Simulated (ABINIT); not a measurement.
**Zero-point renormalisation of the gap of BN (scaled on purpose to 0.96 of the tabulated volume) by perturbation theory**

Wanted: Fan–Migdal and Debye–Waller terms at the band edges of BN (scaled on purpose to 0.96 of the tabulated volume), and their convergence with the wavevector mesh.

Main program and level: ABINIT 10.8.3; DFT LDA, scalar-relativistic, plane waves, PseudoDojo norm-conserving pseudopotentials.

### 1. The starting structure

Symmetry: F-43m, No. 216, cubic system. Conventional cell: a = 3.577 Å, b = 3.577 Å, c = 3.577 Å, α = 90.00°, β = 90.00°, γ = 90.00°. B has 4 N at 1.55 Å nearest. Nearest to N lie 4 B at 1.55 Å. Farther neighbours and most contacts between anions are not listed.

### 2. Ground state

The ground state, with its potential written out for the Sternheimer part of the self-energy.

File gs.abi:

```
# ground state
tolvrs 1.0d-16
prtden 1
prtwf 1

# basis, mesh and filling
ecut 42.0
ngkpt 8 8 8
nshiftk 1
shiftk 0.0 0.0 0.0
istwfk *1
occopt 1
nband 4
nstep 100
diemac 9.0
prtebands 0
prtgsr 0

# cell and atoms
acell 3*1.0 Angstrom
rprim 
    -1.788497983 0.0 1.788497983
    0.0 1.788497983 1.788497983
    -1.788497983 1.788497983 0.0
ntypat 2
znucl 5 7
natom 2
typat 1 2
xred 
    0.0 0.0 0.0
    0.75 0.75 0.75
pp_dirpath "./pseudo"
pseudos "B.upf, N.upf"

prtpot 1
```

Command:

```bash
> OMP_NUM_THREADS=1 mpirun -n 5 abinit gs.abi > gs.log
```

Numbers of over 12 decimals in the logs are rounded to 6 here.

Output:

```text
- input  file    -> gs.abi
- output file    -> gs.abo
- root for input  files -> gsi
- root for output files -> gso

 Symmetries : space group F-4 3 m (#216); Bravais cF (face-center cubic)
================================================================================
 Values of the parameters that define the memory need of the present run
     intxc =       0    ionmov =       0      iscf =       7    lmnmax =       4
     lnmax =       4     mgfft =      30  mpssoang =       2    mqgrid =    3001
[...]
0.04688    0.09375    0.04688    0.02344    0.01172
           xangst      0.0000000000E+00  0.0000000000E+00  0.0000000000E+00
[...]
xcart      0.0000000000E+00  0.0000000000E+00  0.0000000000E+00
                      -5.0696570469E+00  5.0696570469E+00  5.0696570469E+00
             xred      0.0000000000E+00  0.0000000000E+00  0.0000000000E+00
                       7.5000000000E-01  7.5000000000E-01  7.5000000000E-01
            znucl        5.00000    7.00000

================================================================================
[key lines of the parts left out:]
pressure_GPa:   1.5431E+00
```

Run time: 4.2 s. Hardware: 5 MPI ranks of Intel Xeon at 2.80GHz (Skylake/Cascade Lake), shared host; peak memory 0.07 GiB; 19 s of CPU time.

Numbers from this step:

```yaml
free_energy: -365.3361 eV
volume_per_atom: 5.721 Å³
pressure: 1.543 GPa
```

The run ends at a pressure of 1.54 GPa.

### 3. Linear response on the coarse mesh

Phonons and first-order potentials on the 4×4×4 mesh, with the field response for the long-range dipole terms.

File dfpt.abi:

```
ndtset 9

# common to the responses
getwfk_filepath "gso_WFK"
nqpt 1
kptopt 3
rfphon 1
rfatpol 1 2
rfdir 1 1 1
tolvrs 1.0d-08
prtpot 1
prtwf 0
prepgkk 0

# d/dk
qpt1 0.0 0.0 0.0
kptopt1 2
rfphon1 0
rfelfd1 2
iscf1 -3
tolvrs1 0.0
tolwfr1 1.0d-18
prtwf1 1
prtpot1 0

# zone centre: displacements and field
qpt2 0.0 0.0 0.0
kptopt2 2
rfelfd2 3
getddk2 1

# the other wavevectors
qpt3 0.25 0.0 0.0
qpt4 0.5 0.0 0.0
qpt5 0.25 0.25 0.0
qpt6 0.5 0.25 0.0
qpt7 -0.25 0.25 0.0
qpt8 0.5 0.5 0.0
qpt9 -0.25 0.5 0.25
getwfq_filepath3 "gso_WFK"
getwfq_filepath4 "gso_WFK"
getwfq_filepath5 "gso_WFK"
getwfq_filepath6 "gso_WFK"
getwfq_filepath7 "gso_WFK"
getwfq_filepath8 "gso_WFK"
getwfq_filepath9 "gso_WFK"

# basis, mesh and filling
ecut 42.0
ngkpt 8 8 8
nshiftk 1
shiftk 0.0 0.0 0.0
istwfk *1
occopt 1
nband 4
nstep 100
diemac 9.0
prtebands 0
prtgsr 0

# cell and atoms
acell 3*1.0 Angstrom
rprim 
    -1.788497983 0.0 1.788497983
    0.0 1.788497983 1.788497983
    -1.788497983 1.788497983 0.0
ntypat 2
znucl 5 7
natom 2
typat 1 2
xred 
    0.0 0.0 0.0
    0.75 0.75 0.75
pp_dirpath "./pseudo"
pseudos "B.upf, N.upf"
```

Command:

```bash
> OMP_NUM_THREADS=1 mpirun -n 5 abinit dfpt.abi > dfpt.log
```

Output:

```text
- input  file    -> dfpt.abi
- output file    -> dfpt.abo
- root for input  files -> dfpti
- root for output files -> dfpto

 DATASET    1 : space group F-4 3 m (#216); Bravais cF (face-center cubic)
================================================================================
 Values of the parameters that define the memory need for DATASET  1 (RF).
     intxc =       0      iscf =      -3    lmnmax =       4     lnmax =       4
     mgfft =      30  mpssoang =       2    mqgrid =    3001     natom =       2
[...]
[...]
                       outvars : Printing only first  50 k-points.
           xangst      0.0000000000E+00  0.0000000000E+00  0.0000000000E+00
[...]
xcart      0.0000000000E+00  0.0000000000E+00  0.0000000000E+00
                      -5.0696570469E+00  5.0696570469E+00  5.0696570469E+00
             xred      0.0000000000E+00  0.0000000000E+00  0.0000000000E+00
                       7.5000000000E-01  7.5000000000E-01  7.5000000000E-01
            znucl        5.00000    7.00000

================================================================================
```

Wall time 7.8 min (5 MPI ranks); peak memory 0.11 GiB; 39 min of CPU time.

ε∞:

```
4.52 0.00 0.00
0.00 4.52 0.00
0.00 0.00 4.52
```

The ε∞ is isotropic, 4.52.

### 4. Bands for the sum, k-mesh 4×4×4

The sum over wavevectors needs wavefunctions at k + q, with a few empty bands.

File nscf4_14.abi:

```
# bands on the mesh of the sum
iscf -2
getden_filepath "gso_DEN"
tolwfr 1.0d-16
nbdbuf 4
prtwf 1

# basis, mesh and filling
ecut 42.0
ngkpt 4 4 4
nshiftk 1
shiftk 0.0 0.0 0.0
istwfk *1
occopt 1
nband 18
nstep 100
diemac 9.0
prtebands 0
prtgsr 0

# cell and atoms
acell 3*1.0 Angstrom
rprim 
    -1.788497983 0.0 1.788497983
    0.0 1.788497983 1.788497983
    -1.788497983 1.788497983 0.0
ntypat 2
znucl 5 7
natom 2
typat 1 2
xred 
    0.0 0.0 0.0
    0.75 0.75 0.75
pp_dirpath "./pseudo"
pseudos "B.upf, N.upf"
```

Command:

```bash
> OMP_NUM_THREADS=1 mpirun -n 5 abinit nscf4_14.abi > nscf4_14.log
```

Output:

```text
- input  file    -> nscf4_14.abi
- output file    -> nscf4_14.abo
- root for input  files -> nscf4_14i
- root for output files -> nscf4_14o

 Symmetries : space group F-4 3 m (#216); Bravais cF (face-center cubic)
================================================================================
 Values of the parameters that define the memory need of the present run
     intxc =       0    ionmov =       0      iscf =      -2    lmnmax =       4
     lnmax =       4     mgfft =      30  mpssoang =       2    mqgrid =    3001
[...]
typat      1  2
              wtk        0.01563    0.12500    0.06250    0.09375    0.37500    0.18750
                         0.04688    0.09375
           xangst      0.0000000000E+00  0.0000000000E+00  0.0000000000E+00
[...]
xcart      0.0000000000E+00  0.0000000000E+00  0.0000000000E+00
                      -5.0696570469E+00  5.0696570469E+00  5.0696570469E+00
             xred      0.0000000000E+00  0.0000000000E+00  0.0000000000E+00
                       7.5000000000E-01  7.5000000000E-01  7.5000000000E-01
            znucl        5.00000    7.00000

================================================================================
```

Run time: 3.4 s. Hardware: 5 MPI ranks; peak memory 0.07 GiB; 16 s of CPU time.

This step gave:

| Quantity | Value |
| --- | --- |
| gap on the mesh of this run | 4.462 eV |

### 5. Self-energy, k-mesh 4×4×4, fine mesh 4×4×4

The Fan–Migdal and Debye–Waller terms at the band edges. High empty bands enter by the Sternheimer equation, and the divergence of polar coupling at the zone centre is integrated analytically.

File eph_q4.abi:

```
# electron-phonon self-energy
optdriver 7
eph_task 4
getddb_filepath "merged_DDB"
getdvdb_filepath "merged_DVDB"
getwfk_filepath "nscf4_14o_WFK"
getpot_filepath "gso_POT"
ddb_ngqpt 4 4 4
eph_ngqpt_fine 4 4 4
eph_stern 1
eph_intmeth 1
zcut 0.01 eV
tmesh 0.0 100.0 9
gw_qprange 0
symsigma 1
eph_frohl_ntheta 12
nfreqsp 241
freqspmax 2.4 eV
prtphdos 0
mixprec 1
boxcutmin 1.1
tolwfr 1.0d-14

# basis, mesh and filling
ecut 42.0
ngkpt 4 4 4
nshiftk 1
shiftk 0.0 0.0 0.0
istwfk *1
occopt 1
nband 14
nstep 100
diemac 9.0
prtebands 0
prtgsr 0

# cell and atoms
acell 3*1.0 Angstrom
rprim 
    -1.788497983 0.0 1.788497983
    0.0 1.788497983 1.788497983
    -1.788497983 1.788497983 0.0
ntypat 2
znucl 5 7
natom 2
typat 1 2
xred 
    0.0 0.0 0.0
    0.75 0.75 0.75
pp_dirpath "./pseudo"
pseudos "B.upf, N.upf"
```

File mrgddb.in:

```
merged_DDB
merged
8
dfpto_DS2_DDB
dfpto_DS3_DDB
dfpto_DS4_DDB
dfpto_DS5_DDB
dfpto_DS6_DDB
dfpto_DS7_DDB
dfpto_DS8_DDB
dfpto_DS9_DDB
```

File mrgdv.in:

```
merged_DVDB
merged
28
dfpto_DS2_POT1
dfpto_DS2_POT4
dfpto_DS3_POT1
dfpto_DS3_POT2
dfpto_DS3_POT4
dfpto_DS3_POT5
dfpto_DS4_POT1
dfpto_DS4_POT2
dfpto_DS4_POT4
dfpto_DS4_POT5
dfpto_DS5_POT1
dfpto_DS5_POT4
dfpto_DS6_POT1
dfpto_DS6_POT2
dfpto_DS6_POT3
dfpto_DS6_POT4
dfpto_DS6_POT5
dfpto_DS6_POT6
dfpto_DS7_POT1
dfpto_DS7_POT3
dfpto_DS7_POT4
dfpto_DS7_POT6
dfpto_DS8_POT1
dfpto_DS8_POT4
dfpto_DS9_POT1
dfpto_DS9_POT2
dfpto_DS9_POT4
dfpto_DS9_POT5
```

Command:

```bash
> OMP_NUM_THREADS=1 mpirun -n 5 abinit eph_q4.abi > eph_q4.log
```

Output:

```text
- input  file    -> eph_q4.abi
- output file    -> eph_q4.abo
- root for input  files -> eph_q4i
- root for output files -> eph_q4o

 Symmetries : space group F-4 3 m (#216); Bravais cF (face-center cubic)
================================================================================
 Values of the parameters that define the memory need of the present run
     intxc =       0    ionmov =       0      iscf =       7    lmnmax =       4
     lnmax =       4     mgfft =      16  mpssoang =       2    mqgrid =    3001
[...]
tolwfr      1.00000000E-14
            tmesh      0.00000000E+00  1.00000000E+02  9.00000000E+00
            typat      1  2
           xangst      0.0000000000E+00  0.0000000000E+00  0.0000000000E+00
[...]
xcart      0.0000000000E+00  0.0000000000E+00  0.0000000000E+00
                      -5.0696570469E+00  5.0696570469E+00  5.0696570469E+00
             xred      0.0000000000E+00  0.0000000000E+00  0.0000000000E+00
                       7.5000000000E-01  7.5000000000E-01  7.5000000000E-01
             zcut      3.67493222E-04 Hartree
            znucl        5.00000    7.00000

================================================================================
```

Elapsed: 4.3 s, on 5 MPI ranks; peak memory 0.08 GiB; 20 s of CPU time.

Bands 1 to 4 are filled; E_QP and Z are left blank where the level sits near a pole and the linearised equation fails. Self energy, by row:

| T (K) | k1 | k2 | k3 | band | E_KS (eV) | E_QP (eV) | E_QP - E_KS (eV) | Re Sigma(E_KS) (eV) | Im Sigma(E_KS) (eV) | Z | Fan-Migdal (eV) | Debye-Waller (eV) |
| --- | --- | --- | --- | --- | --- | --- | --- | --- | --- | --- | --- | --- |
| 0 | 0 | 0 | 0 | 2 | 8.426 | 8.6 | 0.174 | 0.254 | -0.001 | 0.685 | -2.03 | 2.284 |
| 0 | 0 | 0 | 0 | 3 | 8.426 | 8.6 | 0.174 | 0.254 | -0.001 | 0.685 | -2.03 | 2.284 |
| 0 | 0 | 0 | 0 | 4 | 8.426 | 8.6 | 0.174 | 0.254 | -0.001 | 0.685 | -2.03 | 2.284 |
| 0 | 0 | 0 | 0 | 5 | 17.32 | 17.13 | -0.194 | -0.299 | -0.003 | 0.65 | -1.757 | 1.458 |
| 0 | 0 | 0 | 0 | 6 | 17.32 | 17.13 | -0.194 | -0.299 | -0.003 | 0.65 | -1.757 | 1.458 |
| 0 | 0 | 0 | 0 | 7 | 17.32 | 17.13 | -0.194 | -0.299 | -0.003 | 0.65 | -1.757 | 1.458 |
| 300 | 0 | 0 | 0 | 2 | 8.426 | 8.601 | 0.175 | 0.256 | -0.001 | 0.682 | -2.27 | 2.526 |
| 300 | 0 | 0 | 0 | 3 | 8.426 | 8.601 | 0.175 | 0.256 | -0.001 | 0.682 | -2.27 | 2.526 |
| 300 | 0 | 0 | 0 | 4 | 8.426 | 8.601 | 0.175 | 0.256 | -0.001 | 0.682 | -2.27 | 2.526 |
| 300 | 0 | 0 | 0 | 5 | 17.32 | 17.13 | -0.197 | -0.305 | -0.003 | 0.643 | -1.899 | 1.594 |
| 300 | 0 | 0 | 0 | 6 | 17.32 | 17.13 | -0.197 | -0.305 | -0.003 | 0.643 | -1.899 | 1.594 |
| 300 | 0 | 0 | 0 | 7 | 17.32 | 17.13 | -0.197 | -0.305 | -0.003 | 0.643 | -1.899 | 1.594 |
| 600 | 0 | 0 | 0 | 2 | 8.426 | 8.606 | 0.179 | 0.277 | -0.001 | 0.648 | -3.18 | 3.457 |
| 600 | 0 | 0 | 0 | 3 | 8.426 | 8.606 | 0.179 | 0.277 | -0.001 | 0.648 | -3.18 | 3.457 |
| 600 | 0 | 0 | 0 | 4 | 8.426 | 8.606 | 0.179 | 0.277 | -0.001 | 0.648 | -3.18 | 3.457 |
| 600 | 0 | 0 | 0 | 5 | 17.32 | 17.12 | -0.207 | -0.346 | -0.004 | 0.597 | -2.482 | 2.135 |
| 600 | 0 | 0 | 0 | 6 | 17.32 | 17.12 | -0.207 | -0.346 | -0.004 | 0.597 | -2.482 | 2.135 |
| 600 | 0 | 0 | 0 | 7 | 17.32 | 17.12 | -0.207 | -0.346 | -0.004 | 0.597 | -2.482 | 2.135 |
| 0 | 0.5 | 0.5 | 0 | 3 | 3.336 | 3.498 | 0.162 | 0.28 | -0.007 | 0.58 | -1.279 | 1.559 |
| 0 | 0.5 | 0.5 | 0 | 4 | 3.336 | 3.498 | 0.162 | 0.28 | -0.007 | 0.58 | -1.279 | 1.559 |
| 0 | 0.5 | 0.5 | 0 | 5 | 12.89 | 12.67 | -0.221 | -0.35 | -0.006 | 0.631 | -0.663 | 0.313 |
| 300 | 0.5 | 0.5 | 0 | 3 | 3.336 | 3.496 | 0.16 | 0.296 | -0.008 | 0.54 | -1.425 | 1.721 |
| 300 | 0.5 | 0.5 | 0 | 4 | 3.336 | 3.496 | 0.16 | 0.296 | -0.008 | 0.54 | -1.425 | 1.721 |
| 300 | 0.5 | 0.5 | 0 | 5 | 12.89 | 12.67 | -0.223 | -0.354 | -0.006 | 0.629 | -0.696 | 0.342 |
| 600 | 0.5 | 0.5 | 0 | 3 | 3.336 | - | - | 0.387 | -0.02 | - | -1.959 | 2.346 |
| 600 | 0.5 | 0.5 | 0 | 4 | 3.336 | - | - | 0.387 | -0.02 | - | -1.959 | 2.346 |
| 600 | 0.5 | 0.5 | 0 | 5 | 12.89 | 12.66 | -0.228 | -0.381 | -0.007 | 0.6 | -0.839 | 0.458 |

Non-adiabatic Allen-Heine-Cardona theory, fixed cell. Table of shift of the fundamental gap, on the mass shell by temperature:

| temperature (K) | shift of the fundamental gap, on the mass shell (meV) |
| --- | --- |
| 0 | -604 |
| 100 | -604 |
| 200 | -605 |
| 300 | -610 |
| 400 | -621 |
| 500 | -637 |
| 600 | -658 |
| 700 | -681 |
| 800 | -707 |

### 6. The electron–phonon self-energy, k-mesh 8×8×8, fine mesh 8×8×8

A denser mesh for the sum, with the potentials interpolated from the coarse one.

eph_q8.abi, as its differences from eph_q4.abi of step 5:

```diff
@@ -5,6 +5,6 @@
 getdvdb_filepath "merged_DVDB"
-getwfk_filepath "nscf4_14o_WFK"
+getwfk_filepath "nscf8_14o_WFK"
 getpot_filepath "gso_POT"
 ddb_ngqpt 4 4 4
-eph_ngqpt_fine 4 4 4
+eph_ngqpt_fine 8 8 8
 eph_stern 1
@@ -25,3 +25,3 @@
 ecut 42.0
-ngkpt 4 4 4
+ngkpt 8 8 8
 nshiftk 1
```

Command:

```bash
> OMP_NUM_THREADS=1 mpirun -n 5 abinit eph_q8.abi > eph_q8.log
```

Output:

```text
- input  file    -> eph_q8.abi
- output file    -> eph_q8.abo
- root for input  files -> eph_q8i
- root for output files -> eph_q8o

 Symmetries : space group F-4 3 m (#216); Bravais cF (face-center cubic)
================================================================================
 Values of the parameters that define the memory need of the present run
     intxc =       0    ionmov =       0      iscf =       7    lmnmax =       4
     lnmax =       4     mgfft =      16  mpssoang =       2    mqgrid =    3001
[...]
tolwfr      1.00000000E-14
            tmesh      0.00000000E+00  1.00000000E+02  9.00000000E+00
            typat      1  2
           xangst      0.0000000000E+00  0.0000000000E+00  0.0000000000E+00
[...]
xcart      0.0000000000E+00  0.0000000000E+00  0.0000000000E+00
                      -5.0696570469E+00  5.0696570469E+00  5.0696570469E+00
             xred      0.0000000000E+00  0.0000000000E+00  0.0000000000E+00
                       7.5000000000E-01  7.5000000000E-01  7.5000000000E-01
             zcut      3.67493222E-04 Hartree
            znucl        5.00000    7.00000

================================================================================
```

It took 5.7 s on 5 MPI ranks; peak memory 0.09 GiB.

Bands 1 to 4 are filled; E_QP and Z are left blank where the level sits near a pole and the linearised equation fails. Self energy, by row:

| T (K) | k1 | k2 | k3 | band | E_KS (eV) | E_QP (eV) | E_QP - E_KS (eV) | Re Sigma(E_KS) (eV) | Im Sigma(E_KS) (eV) | Z | Fan-Migdal (eV) | Debye-Waller (eV) |
| --- | --- | --- | --- | --- | --- | --- | --- | --- | --- | --- | --- | --- |
| 0 | 0 | 0 | 0 | 2 | 8.426 | 8.604 | 0.178 | 0.208 | -0.001 | 0.855 | -2.142 | 2.35 |
| 0 | 0 | 0 | 0 | 3 | 8.426 | 8.604 | 0.178 | 0.208 | -0.001 | 0.855 | -2.142 | 2.35 |
| 0 | 0 | 0 | 0 | 4 | 8.426 | 8.604 | 0.178 | 0.208 | -0.001 | 0.855 | -2.142 | 2.35 |
| 0 | 0 | 0 | 0 | 5 | 17.32 | - | - | -0.106 | -0.018 | - | -1.6 | 1.494 |
| 0 | 0 | 0 | 0 | 6 | 17.32 | - | - | -0.106 | -0.018 | - | -1.6 | 1.494 |
| 0 | 0 | 0 | 0 | 7 | 17.32 | - | - | -0.106 | -0.018 | - | -1.6 | 1.494 |
| 300 | 0 | 0 | 0 | 2 | 8.426 | 8.606 | 0.18 | 0.212 | -0.001 | 0.85 | -2.463 | 2.674 |
| 300 | 0 | 0 | 0 | 3 | 8.426 | 8.606 | 0.18 | 0.212 | -0.001 | 0.85 | -2.463 | 2.674 |
| 300 | 0 | 0 | 0 | 4 | 8.426 | 8.606 | 0.18 | 0.212 | -0.001 | 0.85 | -2.463 | 2.674 |
| 300 | 0 | 0 | 0 | 5 | 17.32 | - | - | -0.112 | -0.019 | - | -1.788 | 1.675 |
| 300 | 0 | 0 | 0 | 6 | 17.32 | - | - | -0.112 | -0.019 | - | -1.788 | 1.675 |
| 300 | 0 | 0 | 0 | 7 | 17.32 | - | - | -0.112 | -0.019 | - | -1.788 | 1.675 |
| 600 | 0 | 0 | 0 | 2 | 8.426 | 8.621 | 0.195 | 0.238 | -0.002 | 0.819 | -3.5 | 3.738 |
| 600 | 0 | 0 | 0 | 3 | 8.426 | 8.621 | 0.195 | 0.238 | -0.002 | 0.819 | -3.5 | 3.738 |
| 600 | 0 | 0 | 0 | 4 | 8.426 | 8.621 | 0.195 | 0.238 | -0.002 | 0.819 | -3.5 | 3.738 |
| 600 | 0 | 0 | 0 | 5 | 17.32 | - | - | -0.146 | -0.022 | - | -2.436 | 2.29 |
| 600 | 0 | 0 | 0 | 6 | 17.32 | - | - | -0.146 | -0.022 | - | -2.436 | 2.29 |
| 600 | 0 | 0 | 0 | 7 | 17.32 | - | - | -0.146 | -0.022 | - | -2.436 | 2.29 |
| 0 | 0.5 | 0.5 | 0 | 3 | 3.336 | - | - | -0.124 | -0.094 | - | -1.727 | 1.603 |
| 0 | 0.5 | 0.5 | 0 | 4 | 3.336 | - | - | -0.124 | -0.094 | - | -1.727 | 1.603 |
| 0 | 0.5 | 0.5 | 0 | 5 | 12.89 | 12.68 | -0.206 | -0.231 | -0.001 | 0.891 | -0.552 | 0.321 |
| 300 | 0.5 | 0.5 | 0 | 3 | 3.336 | - | - | -0.122 | -0.097 | - | -1.942 | 1.82 |
| 300 | 0.5 | 0.5 | 0 | 4 | 3.336 | - | - | -0.122 | -0.097 | - | -1.942 | 1.82 |
| 300 | 0.5 | 0.5 | 0 | 5 | 12.89 | 12.68 | -0.21 | -0.236 | -0.001 | 0.888 | -0.596 | 0.36 |
| 600 | 0.5 | 0.5 | 0 | 3 | 3.336 | - | - | -0.131 | -0.109 | - | -2.664 | 2.533 |
| 600 | 0.5 | 0.5 | 0 | 4 | 3.336 | - | - | -0.131 | -0.109 | - | -2.664 | 2.533 |
| 600 | 0.5 | 0.5 | 0 | 5 | 12.89 | 12.65 | -0.233 | -0.268 | -0.001 | 0.871 | -0.76 | 0.492 |

Non-adiabatic Allen-Heine-Cardona theory, fixed cell. Table of shift of the fundamental gap, on the mass shell by temperature:

| temperature (K) | shift of the fundamental gap, on the mass shell (meV) |
| --- | --- |
| 0 | -439 |
| 100 | -439 |
| 200 | -441 |
| 300 | -448 |
| 400 | -462 |
| 500 | -481 |
| 600 | -506 |
| 700 | -535 |
| 800 | -567 |

On the mass shell the zero-point shift moves by +165 meV from the mesh before.

(Continued in part 2 of 2.)

[Launcher and loader lines and one remark on files are left out of these logs.]

[Logs are printed without paths, hosts, clocks, repeated set-up lines and the standing remarks that a program may print on its own settings, such as how far it seeks lower states.]

[Hosts, paths, dates, database ids (printed as entryN), source tags and the programs' standing remarks are cut or masked in the printed files.]
